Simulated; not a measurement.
**GdB6: which magnetic order is lowest**

Does GdB6 prefer parallel or opposed moments?

Calculated with an electronic-structure code; PBEsol with U = 6 eV on Gd f; plane-wave spin-polarised DFT, collinear, default PAW files, self-consistent single point.

## (1) Starting point

It takes space group Pm-3m (No. 221, cubic). The conventional cell has a = 4.112 Å, b = 4.112 Å, c = 4.112 Å, α = 90.00°, β = 90.00°, γ = 90.00°. Nearest to Gd lie 24 B at 3.03 Å. Nearest to B lie 6 B at 1.70 to 2.41 Å and 4 Gd at 3.03 Å. Farther neighbours are not listed.

## (2) Order 1, typed as ferro +

The first start has every moment pointing the same way.

Contents of input.yaml:

```yaml
crystal:
  lattice:
    - [4.112, 0.0, 0.0]
    - [0.0, 4.112, 0.0]
    - [0.0, 0.0, 4.112]
  atoms:
    - { symbol: Gd, position: [0.0, 0.0, 0.0], spin: 7.0 }
    - { symbol: B, position: [0.207, 0.5, 0.5] }
    - { symbol: B, position: [0.5, 0.207, 0.5] }
    - { symbol: B, position: [0.793, 0.5, 0.5] }
    - { symbol: B, position: [0.5, 0.793, 0.5] }
    - { symbol: B, position: [0.5, 0.5, 0.207] }
    - { symbol: B, position: [0.5, 0.5, 0.793] }
magnetization:
  spin_polarized: true
kpoints:
  mp_grid: { grid: [10, 10, 10] }
hamiltonian:
  xc: pbesol
  hubbard:
    sites: [{ species: Gd, l: f, u_eff: 6.0 }]
    projectors: ortho-atomic
scf:
  occupations: { method: fermi_dirac, width: 0.05 }
  lower_state_search: "off"
checkpoint:
  write: ground.run
  compress: false
  write_wavefunctions: false
  write_every: 100000
```

Started as:

```
dft run input.yaml --threads 4 --pin off --max-ram 8192MiB --backend cpu --events-out ev --progress --plain --runs-dir out
```

Numbers of over 12 decimals in the logs are rounded to 6 here.

The program printed:

```text
Engine: dft, aarch64-unknown-linux-gnu
Pseudopotentials: kind: paw
Pseudopotential: Gd, paw, valence charge 18, recommended cutoff 420 eV (normal), Gd.paw
Pseudopotential: B, paw, valence charge 3, recommended cutoff 420 eV (normal), B.paw
Functional definition: PBEsol
  exchange = pbesol_x
  correlation = pbesol_c
Crystal: 7 atoms, lattice volume = 69.528 Å³
Basis set: ecut = 420 eV, 1357 PW (Γ)
Bands: 29, of which v1, the nominal top of the filled ones, is band 18 counted from 1 (17 counted from 0)
Symmetry: 48 space group operations
Space group: Pm-3m (ITA 221), of the structure as read, at distance tolerance 4.1e-5 Å
Magnetic group: BNS 221.92 (UNI 1594), of the structure as read, at distance tolerance 4.1e-5 Å
k-points: 56 of 1000
Non-local potential: Gd, projectors of the file, l = 0: 3, l = 1: 2, l = 2: 2, l = 3: 3
Non-local potential: B, projectors of the file, l = 0: 2, l = 1: 2, l = 2: 1
PAW form: soft (Blöchl's): semilocal exchange-correlation on the pseudo side does not see the compensation charge
PAW frozen core: Gd, regenerated for the run's functional, and the local potential with it (the file was generated under x = pbe(κ = 0.804, μ = 0.219515), c = pbe(β = 0.066725))
PAW frozen core: B, regenerated for the run's functional, and the local potential with it (the file was generated under x = pbe(κ = 0.804, μ = 0.219515), c = pbe(β = 0.066725))
PAW one-centre angular grid: Gd, 590 points (default); XC on 64 Gauss nodes
PAW one-centre angular grid: B, 110 points (default); XC on 64 Gauss nodes
Initial density: superposition of atomic densities (chi_scale 0.1, normalization cell, long waves kept (reshape's long-wave potential 0.00 eV rms))
Starting moments: Σ|m| = 7 μB on 1 of 7 sites
Initial wavefunctions: pseudopotential atomic-orbital guess
Functional: x = pbesol(κ = 0.804, μ = 0.123457), c = pbesol(β = 0.046)
SCF iter   1: F=—  HF=-10148.451443 eV  |F-HF|=—  |Δ(HF+E_count)|=         —  Δρ=2.10e-1 (↑1.67e-1 ↓2.10e-1)  dr2=1.48e1  dr2_m=2.15e1  M=7.213 μB ∫|m|=7.274 μB  β_m=1.00  ethr=3.10e-3  ⟨swp⟩=6.3  Hψ=15249  notcnv=0
preconditioner: auto → Kerker (q_TF=auto, 2.445 Å⁻¹)  [metal: Δε(μ)=0.029 eV  Ē_g=13.530 eV  σ=0.050 eV  W_gap=0.15  n_scr=18 (ndim 8)  ℏωp=26.0 eV  f_vac=0.000  D(μ)=0.72/eV (n_scr^D=0)]
spin=Collinear: Kerker preconditioning applied to the charge; magnetization (m = ρ↑ − ρ↓) channel mixes plain (no charge-response kernel on spin).
SCF iter   2: F=—  HF=-10142.852030 eV  |F-HF|=—  |Δ(HF+E_count)|=    5.60e0  Δρ=4.26e-2 (↑3.38e-2 ↓4.26e-2)  dr2=8.61e0  dr2_m=1.42e-1  M=7.100 μB ∫|m|=7.170 μB  β_m=1.00  ethr=3.10e-3  ⟨swp⟩=3.0  Hψ=7908  notcnv=0  defer=254
SCF iter   3: F=—  HF=-10143.096497 eV  |F-HF|=—  |Δ(HF+E_count)|=   2.44e-1  Δρ=1.01e-2 (↑9.07e-3 ↓1.01e-2)  dr2=1.86e-1  dr2_m=6.16e-4  M=7.036 μB ∫|m|=7.138 μB  β_m=0.30  ethr=3.10e-3  ⟨swp⟩=4.3  Hψ=8663  notcnv=0  defer=299
SCF iter   4: F=—  HF=-10144.880088 eV  |F-HF|=—  |Δ(HF+E_count)|=    1.78e0  Δρ=5.08e-3 (↑4.69e-3 ↓5.08e-3)  dr2=1.13e-1  dr2_m=2.72e-3  M=7.088 μB ∫|m|=7.175 μB  β_m=1.00  ethr=5.16e-4  ⟨swp⟩=3.9  Hψ=8427  notcnv=0  defer=234
SCF iter   5: F=—  HF=-10145.714611 eV  |F-HF|=—  |Δ(HF+E_count)|=   8.35e-1  Δρ=3.90e-3 (↑3.45e-3 ↓3.90e-3)  dr2=2.73e-2  dr2_m=5.70e-4  M=7.093 μB ∫|m|=7.182 μB  β_m=1.00  ethr=3.15e-4  ⟨swp⟩=3.5  Hψ=7213  notcnv=0  defer=232
SCF iter   6: F=—  HF=-10146.129927 eV  |F-HF|=—  |Δ(HF+E_count)|=   4.15e-1  Δρ=1.11e-3 (↑8.32e-4 ↓1.11e-3)  dr2=2.25e-3  dr2_m=2.59e-4  M=7.095 μB ∫|m|=7.182 μB  β_m=0.30  ethr=7.58e-5  ⟨swp⟩=2.5  Hψ=6301  notcnv=0  defer=231
Mixer restart at iter 6: flushing history
spin-set hold released at iteration 6 (site moments contracting): the magnetisation degrees of freedom join the quasi-Newton model from the next iteration; the mixer history was flushed
SCF iter   7: F=—  HF=-10146.323947 eV  |F-HF|=—  |Δ(HF+E_count)|=   1.94e-1  Δρ=1.25e-3 (↑6.42e-4 ↓1.25e-3)  dr2=1.40e-3  dr2_m=3.12e-4  M=7.096 μB ∫|m|=7.181 μB  β_m=0.65  ethr=6.24e-6  ⟨swp⟩=2.0  Hψ=5517  notcnv=0  defer=229
SCF iter   8: F=—  HF=-10146.519326 eV  |F-HF|=—  |Δ(HF+E_count)|=   1.95e-1  Δρ=1.40e-3 (↑1.40e-3 ↓2.51e-4)  dr2=1.44e-3  dr2_m=2.92e-4  M=7.103 μB ∫|m|=7.184 μB  β_m=0.58  ethr=3.89e-6  ⟨swp⟩=2.5  Hψ=6478  notcnv=0  defer=229
SCF iter   9: F=—  HF=-10146.518375 eV  |F-HF|=—  |Δ(HF+E_count)|=   9.51e-4  Δρ=3.83e-4 (↑3.83e-4 ↓2.48e-4)  dr2=8.02e-5  dr2_m=5.32e-5  M=7.103 μB ∫|m|=7.185 μB  β_m=0.79  ethr=3.89e-6  ⟨swp⟩=2.1  Hψ=5510  notcnv=0  defer=231
SCF iter  10: F=—  HF=-10146.518421 eV  |F-HF|=—  |Δ(HF+E_count)|=   4.57e-5  Δρ=1.38e-4 (↑1.38e-4 ↓7.96e-5)  dr2=2.33e-5  dr2_m=4.12e-6  M=7.104 μB ∫|m|=7.186 μB  β_m=0.89  ethr=2.23e-7  ⟨swp⟩=2.0  Hψ=4506  notcnv=0  defer=229
SCF iter  11: F=—  HF=-10146.518418 eV  |F-HF|=—  |Δ(HF+E_count)|=   3.36e-6  Δρ=1.64e-5 (↑1.50e-5 ↓1.64e-5)  dr2=9.16e-7  dr2_m=3.35e-8  M=7.104 μB ∫|m|=7.187 μB  β_m=0.95  ethr=6.47e-8  ⟨swp⟩=2.0  Hψ=3773  notcnv=0  defer=229
SCF iter  12: F=-10146.518418 eV  HF=-10146.518418 eV  |F-HF|=1.07e-8  |Δ(HF+E_count)|=   1.99e-7  Δρ=5.81e-6 (↑3.39e-6 ↓5.81e-6)  dr2=3.96e-8  dr2_m=4.68e-9  M=7.104 μB ∫|m|=7.187 μB  ethr=2.78e-10  ⟨swp⟩=1.3  Hψ=8657  notcnv=0
SCF 1 converged in 12 iterations: F = -10146.518418 eV  dr2 = 3.96e-8
  greatest PAW one-centre occupation: 0.998 electrons in one spin orbital (limit 2), on the Gd atom at site 0 (counted from 0), in its partial waves of l = 0
SCF converged after 12 iterations
Magnetization: 7.1043 μB (21.5521 up, 14.4479 down)
Absolute magnetization: 7.1871 μB (∫|ρ↑−ρ↓|, with the PAW one-centre terms)
Spin contamination: 0.0121 ħ² per cell (⟨S²⟩ above its minimum at these occupations)
Per-site moments (μB) at R_I (Å): [(7.045254, 1.249731), (-0.00404091, 0.702227), (-0.00404091, 0.702227), (-0.00404091, 0.702227), (-0.00404091, 0.702227), (-0.00404091, 0.702227), (-0.00404091, 0.702227)]
Free energy (F): -10146.518418 eV
Harris-Foulkes:  -10146.518418 eV  (|F-HF|=1.07e-8)
Internal energy: -10146.511983 eV  (E = F + TS)
E sigma→0 (E₀):  -10146.515201 eV
Entropy (-TS):   -0.006434 eV (-0.919 meV/atom)
Fermi energy:    12.702380 eV
--- Per-component energies (eV) ---
  E_band       = 16.865689
  E_kinetic    = 708.229349
  E_local      = -2226.405799  (includes V_loc(G=0)·N_el)
  E_nonlocal   = 358.034740
  E_hartree    = 902.351696
  E_xc         = -427.923392
  E_vxc        = -486.534388  (∫ρ·V_xc dr)
  E_hubbard    = 0.165374  (on-site DFT+U / exact-exchange correction)
  E_vhub       = -20.790900  (the Hubbard potential's part of the band-sum identity)
  E_paw        = -6798.773052  (= ΣΔE_a)
  E_vpaw       = -120.370291  (= ΣTr[D̂ρ^β])
  E_aug_tail   = -0.000017  (compensation charges beyond the density's cutoff)
  E_ewald      = -2662.940319
  E_core_change = 0.749436  (= ΣΔE_core)
  E_smearing   = -0.006434  (= −TS)
  E_closure    = 0.000000  (closes the sum)
  Σ components = -10146.518418   (vs F -10146.518418, Δ=0.00e0)
Occupation matrices written to <dir>
```

The job ended after 5.2 s (4 threads of Arm Neoverse V1, shared host; peak memory 0.54 GiB).

Reading the cycles: dr2 is the Hartree energy of the density residual (eV), the measure of convergence; HF is the Harris–Foulkes estimate of the energy, which meets the free energy F at convergence.

Site moment by atom:

| atom | site moment (μB) |
| --- | --- |
| Gd1 | 7.05 |
| B2 | 0.00 |
| B3 | 0.00 |
| B4 | 0.00 |
| B5 | 0.00 |
| B6 | 0.00 |
| B7 | 0.00 |

The run ends ferromagnetic, with moments up to 7.05 μB.

## (3) Order 2, typed as antiferro q=(1/2,1/2,1/2) +−

Wavevectors q are in fractions of the reciprocal vectors of the first cell as typed.

Opposed moments come next; the k mesh has the same density, so that energies compare.

The cell is doubled to 14 atoms to hold this order.

input.yaml, the sections that differ from step 2:

```yaml
crystal:
  lattice:
    - [8.224, 0.0, 0.0]
    - [4.112, 4.112, 0.0]
    - [4.112, 0.0, 4.112]
  atoms:
    - { symbol: Gd, position: [0.0, 0.0, 0.0], spin: 7.0 }
    - { symbol: Gd, position: [0.5, 0.0, 0.0], spin: -7.0 }
    - { symbol: B, position: [0.6035, 0.5, 0.5] }
    - { symbol: B, position: [0.1035, 0.5, 0.5] }
    - { symbol: B, position: [0.8965, 0.207, 0.5] }
    - { symbol: B, position: [0.3965, 0.207, 0.5] }
    - { symbol: B, position: [0.8965, 0.5, 0.5] }
    - { symbol: B, position: [0.3965, 0.5, 0.5] }
    - { symbol: B, position: [0.6035, 0.793, 0.5] }
    - { symbol: B, position: [0.1035, 0.793, 0.5] }
    - { symbol: B, position: [0.8965, 0.5, 0.207] }
    - { symbol: B, position: [0.3965, 0.5, 0.207] }
    - { symbol: B, position: [0.6035, 0.5, 0.793] }
    - { symbol: B, position: [0.1035, 0.5, 0.793] }
kpoints:
  mp_grid: { grid: [5, 10, 10] }
# magnetization, hamiltonian, scf, checkpoint: as in step 2
```

The program printed:

```text
[...]
Crystal: 14 atoms, lattice volume = 139.056 Å³
Basis set: ecut = 420 eV, 2733 PW (Γ)
Bands: 57, of which v1, the nominal top of the filled ones, is band 36 counted from 1 (35 counted from 0)
[... 1 set-up line as in the run before ...]
[...]
k-points: 28 of 500
[...]
Starting moments: Σ|m| = 14 μB on 2 of 14 sites
Starting magnetic order: antiferromagnet; a translation exchanges its spin sublattices: spin-degenerate at every k-point
[...]
SCF iter   1: F=—  HF=-20296.997044 eV  |F-HF|=—  |Δ(HF+E_count)|=         —  Δρ=1.90e-1 (↑1.90e-1 ↓1.90e-1)  dr2=2.95e1  dr2_m=4.29e1  M=0.000 μB ∫|m|=14.414 μB  β_m=1.00  ethr=3.10e-3  ⟨swp⟩=6.0  Hψ=7123  notcnv=0  defer=39
[...]
SCF iter  12: F=-20293.049706 eV  HF=-20293.049706 eV  |F-HF|=1.19e-8  |Δ(HF+E_count)|=   4.10e-7  Δρ=4.77e-6 (↑4.77e-6 ↓4.77e-6)  dr2=7.38e-8  dr2_m=9.29e-9  M=0.000 μB ∫|m|=14.396 μB  ethr=1.39e-10  ⟨swp⟩=2.0  Hψ=4486  notcnv=0
SCF 1 converged in 12 iterations: F = -20293.049706 eV  dr2 = 7.38e-8
[...]
SCF converged after 12 iterations
Magnetization: 0.0000 μB (36.0000 up, 36.0000 down)
Absolute magnetization: 14.3960 μB (∫|ρ↑−ρ↓|, with the PAW one-centre terms)
[...]
Per-site moments (μB) at R_I (Å): [(7.062985, 1.249731), (-7.062985, 1.249731), (7.555610019724662e-17, 0.702227), (-5.691441048420246e-18, 0.702227), (-6.571719915356217e-17, 0.702227), (1.3129757277609212e-16, 0.702227), (-5.6252383521273905e-18, 0.702227), (1.2345753206708515e-17, 0.702227), (2.6219533969904557e-16, 0.702227), (-1.2258252354241665e-16, 0.702227), (-2.9594935474539724e-17, 0.702227), (2.0146453140329036e-17, 0.702227), (-7.236134639583258e-19, 0.702227), (3.17012613621047e-17, 0.702227)]
Free energy (F): -20293.049706 eV
[...]
Internal energy: -20293.035490 eV  (E = F + TS)
E sigma→0 (E₀):  -20293.042598 eV
Entropy (-TS):   -0.014216 eV (-1.015 meV/atom)
Fermi energy:    12.687997 eV
[...]
Occupation matrices written to <dir>
```

It took 6.2 s on 4 threads; peak memory 0.89 GiB; 23 s of CPU time.

Site moment by atom:

| atom | site moment (μB) |
| --- | --- |
| Gd1 | 7.06 |
| Gd2 | -7.06 |
| B3 | 0.00 |
| B4 | 0.00 |
| B5 | 0.00 |
| B6 | 0.00 |
| B7 | 0.00 |
| B8 | 0.00 |
| B9 | 0.00 |
| B10 | 0.00 |
| B11 | 0.00 |
| B12 | 0.00 |
| B13 | 0.00 |
| B14 | 0.00 |

The run ends antiferromagnetic, with moments up to 7.06 μB, 0.919 meV an atom below the first run in free energy.

## (4) Start 3: antiferro q=(0,0,1/2) +−

The density is converged from the given moments; the state reached depends on that start.

This order needs a doubled cell of 14 atoms.

This run holds the same structure in another cell (a 8.224 → 4.112 Å, b 5.815 → 4.112 Å, c 5.815 → 8.224 Å, α 60.0 → 90.0°, β 45.0 → 90.0°, γ 45.0 → 90.0°).

input.yaml, the sections that differ from step 3:

```yaml
crystal:
  lattice:
    - [4.112, 0.0, 0.0]
    - [0.0, 4.112, 0.0]
    - [0.0, 0.0, 8.224]
  atoms:
    - { symbol: Gd, position: [0.0, 0.0, 0.0], spin: 7.0 }
    - { symbol: Gd, position: [0.0, 0.0, 0.5], spin: -7.0 }
    - { symbol: B, position: [0.207, 0.5, 0.25] }
    - { symbol: B, position: [0.207, 0.5, 0.75] }
    - { symbol: B, position: [0.5, 0.207, 0.25] }
    - { symbol: B, position: [0.5, 0.207, 0.75] }
    - { symbol: B, position: [0.793, 0.5, 0.25] }
    - { symbol: B, position: [0.793, 0.5, 0.75] }
    - { symbol: B, position: [0.5, 0.793, 0.25] }
    - { symbol: B, position: [0.5, 0.793, 0.75] }
    - { symbol: B, position: [0.5, 0.5, 0.1035] }
    - { symbol: B, position: [0.5, 0.5, 0.6035] }
    - { symbol: B, position: [0.5, 0.5, 0.3965] }
    - { symbol: B, position: [0.5, 0.5, 0.8965] }
kpoints:
  mp_grid: { grid: [10, 10, 5] }
# magnetization, hamiltonian, scf, checkpoint: as in step 3
```

The program printed:

```text
[...]
Crystal: 14 atoms, lattice volume = 139.056 Å³
Basis set: ecut = 420 eV, 2699 PW (Γ)
Bands: 57, of which v1, the nominal top of the filled ones, is band 36 counted from 1 (35 counted from 0)
Symmetry: 16 space group operations
[...]
k-points: 63 of 500
[...]
Starting moments: Σ|m| = 14 μB on 2 of 14 sites
[...]
Free energy (F): -20293.051252 eV
[...]
Internal energy: -20293.037749 eV  (E = F + TS)
E sigma→0 (E₀):  -20293.044500 eV
Entropy (-TS):   -0.013503 eV (-0.965 meV/atom)
Fermi energy:    12.699454 eV
[...]
Occupation matrices written to <dir>
[key lines of the parts left out:]
SCF converged after 12 iterations
Magnetization: 0.0000 μB (36.0000 up, 36.0000 down)
```

Run time: 15 s. Hardware: 4 threads; peak memory 1.2 GiB.

Site moment by atom:

| atom | site moment (μB) |
| --- | --- |
| Gd1 | 7.07 |
| Gd2 | -7.07 |
| B3 | 0.00 |
| B4 | 0.00 |
| B5 | 0.00 |
| B6 | 0.00 |
| B7 | 0.00 |
| B8 | 0.00 |
| B9 | 0.00 |
| B10 | 0.00 |
| B11 | -0.01 |
| B12 | 0.01 |
| B13 | 0.01 |
| B14 | -0.01 |

The run ends antiferromagnetic, with moments up to 7.07 μB, 1.03 meV an atom below the first run in free energy.

## (5) Run 4 (antiferro q=(0,1/2,1/2) +−)

The density is converged from the given moments; the state reached depends on that start.

The cell is doubled to 14 atoms to hold this order.

This run holds the same structure in another cell (b 4.112 → 8.224 Å, c 8.224 → 5.815 Å, α 90.0 → 45.0°).

input.yaml, the sections that differ from step 4:

```yaml
crystal:
  lattice:
    - [4.112, 0.0, 0.0]
    - [0.0, 8.224, 0.0]
    - [0.0, 4.112, 4.112]
  atoms:
    - { symbol: Gd, position: [0.0, 0.0, 0.0], spin: 7.0 }
    - { symbol: Gd, position: [0.0, 0.5, 0.0], spin: -7.0 }
    - { symbol: B, position: [0.207, 0.0, 0.5] }
    - { symbol: B, position: [0.207, 0.5, 0.5] }
    - { symbol: B, position: [0.5, 0.8535, 0.5] }
    - { symbol: B, position: [0.5, 0.3535, 0.5] }
    - { symbol: B, position: [0.793, 0.0, 0.5] }
    - { symbol: B, position: [0.793, 0.5, 0.5] }
    - { symbol: B, position: [0.5, 0.1465, 0.5] }
    - { symbol: B, position: [0.5, 0.6465, 0.5] }
    - { symbol: B, position: [0.5, 0.1465, 0.207] }
    - { symbol: B, position: [0.5, 0.6465, 0.207] }
    - { symbol: B, position: [0.5, 0.8535, 0.793] }
    - { symbol: B, position: [0.5, 0.3535, 0.793] }
kpoints:
  mp_grid: { grid: [10, 5, 10] }
# magnetization, hamiltonian, scf, checkpoint: as in step 4
```

The program printed:

```text
[...]
Crystal: 14 atoms, lattice volume = 139.056 Å³
Basis set: ecut = 420 eV, 2713 PW (Γ)
Bands: 57, of which v1, the nominal top of the filled ones, is band 36 counted from 1 (35 counted from 0)
[... 1 set-up line as in the run before ...]
[...]
k-points: 72 of 500
[...]
Starting moments: Σ|m| = 14 μB on 2 of 14 sites
[...]
Free energy (F): -20293.054824 eV
[...]
Internal energy: -20293.040057 eV  (E = F + TS)
E sigma→0 (E₀):  -20293.047440 eV
Entropy (-TS):   -0.014767 eV (-1.055 meV/atom)
Fermi energy:    12.666342 eV
[...]
Occupation matrices written to <dir>
[key lines of the parts left out:]
SCF converged after 12 iterations
Magnetization: 0.0000 μB (36.0000 up, 36.0000 down)
```

Wall time 17 s (4 threads); peak memory 1.3 GiB.

The run ends antiferromagnetic, with moments up to 7.06 μB, 1.28 meV an atom below the first run in free energy.

## (6) Ranking

Lowest of the starts tried; no proof of the ground state. Ranking, by row:

| typed order | final state | order kept | energy over the lowest (meV an atom) | energy (meV a magnetic atom) | largest moment (μB) | net moment (μB a cell) | atoms |
| --- | --- | --- | --- | --- | --- | --- | --- |
| antiferro q=(0,1/2,1/2) +- | antiferromagnetic | yes | 0 | 0 | 7.063 | 0 | 14 |
| antiferro q=(0,0,1/2) +- | antiferromagnetic | yes | 0.255 | 1.786 | 7.067 | 0 | 14 |
| antiferro q=(1/2,1/2,1/2) +- | antiferromagnetic | yes | 0.366 | 2.559 | 7.063 | 0 | 14 |
| ferro + | ferromagnetic | yes | 1.285 | 8.994 | 7.045 | 7.104 | 7 |

## (7) Do the couplings give these energies?

Couplings from a run on the lowest state (constrained moments), the nearest shells, then any above a tenth of the largest J:

| pair | distance (Å) | mean J (meV) | range within the shell (meV) |
| --- | --- | --- | --- |
| Gd–Gd | 4.11 | -0.753 | 0.038 |
| Gd–Gd | 5.82 | -0.434 | 0.013 |
| Gd–Gd | 7.12 | 0.0564 | 0 |
| Gd–Gd | 8.22 | 0.198 | 0.029 |
| Gd–Gd | 9.19 | 0.0793 | 0 |

With E = −Σ J e·e over ordered pairs, summed pair by pair out to 10.07 Å, the orders cost (meV a magnetic atom):

| typed order | self-consistent | from the couplings |
| --- | --- | --- |
| antiferro q=(0,1/2,1/2) +- | 0.0 | 0.0 |
| antiferro q=(0,0,1/2) +- | 1.8 | 2.8 |
| antiferro q=(1/2,1/2,1/2) +- | 2.6 | 5.2 |
| ferro + | 9.0 | 9.6 |

## (8) Outcome

| Item | Value |
| --- | --- |
| lowest state found | antiferromagnetic (typed antiferro q=(0,1/2,1/2) +−) |
| largest site moment in that state | 7.06 μB |
| net moment a cell in that state | 0 μB |
| next state | antiferromagnetic, 1.79 meV a magnetic atom higher |

In words: Of the runs that finished, the antiferromagnetic state from the start «antiferro q=(0,1/2,1/2) +−» lies lowest, with moments up to 7.06 μB, 1.8 meV a magnetic atom below the next, another antiferromagnetic state. The two lowest states lie so close that the mesh, the functional or spin–orbit coupling could swap them. The moments on Gd change by no more than 1 % between the orders, so they keep their size. A coupling run on the lowest state with moments reads a negative rotation (-3.6 meV a cell at q = (-0.50, 0.40, -0.50) of its cell, a point of a coarse mesh), so another order, collinear or not, may lie lower; for orders in the ranking the self-consistent energies outweigh this reading. The couplings rank the orders as the self-consistent runs do; the largest miss is 2.68 meV, on an order at 2.56 meV. These are free energies at a smearing of 0.05 eV; extrapolated to zero width the step to the next state is 1.47 meV a magnetic atom.

What this leaves open: Only free energies at a smearing of 0.05 eV are compared; with states at the Fermi level the differences shift at zero width. Only 4 distinct end states were reached, which is no proof of the ground state: further patterns and wavevectors are not in the ranking. The cell is a database entry; whether it is the phase that this substance takes at low temperature was not checked, so the results belong to this structure alone. The program's own search for lower states was off in the run that this rests on. The 4f shell is half filled, so it carries no orbital moment to first order.

[Logs and program files are shortened in this print: banners, set-up blocks, solver, clock and traceback lines can be left out without a mark of their own.]

[Logs are printed without paths, hosts, clocks, repeated set-up lines and the standing remarks that a program may print on its own settings, such as how far it seeks lower states.]

[Hosts, paths, dates, database ids (printed as entryN), source tags and the programs' standing remarks are cut or masked in the printed files.]

[Where a cell is said to come from a database of computed structures, the database is the Materials Project.]
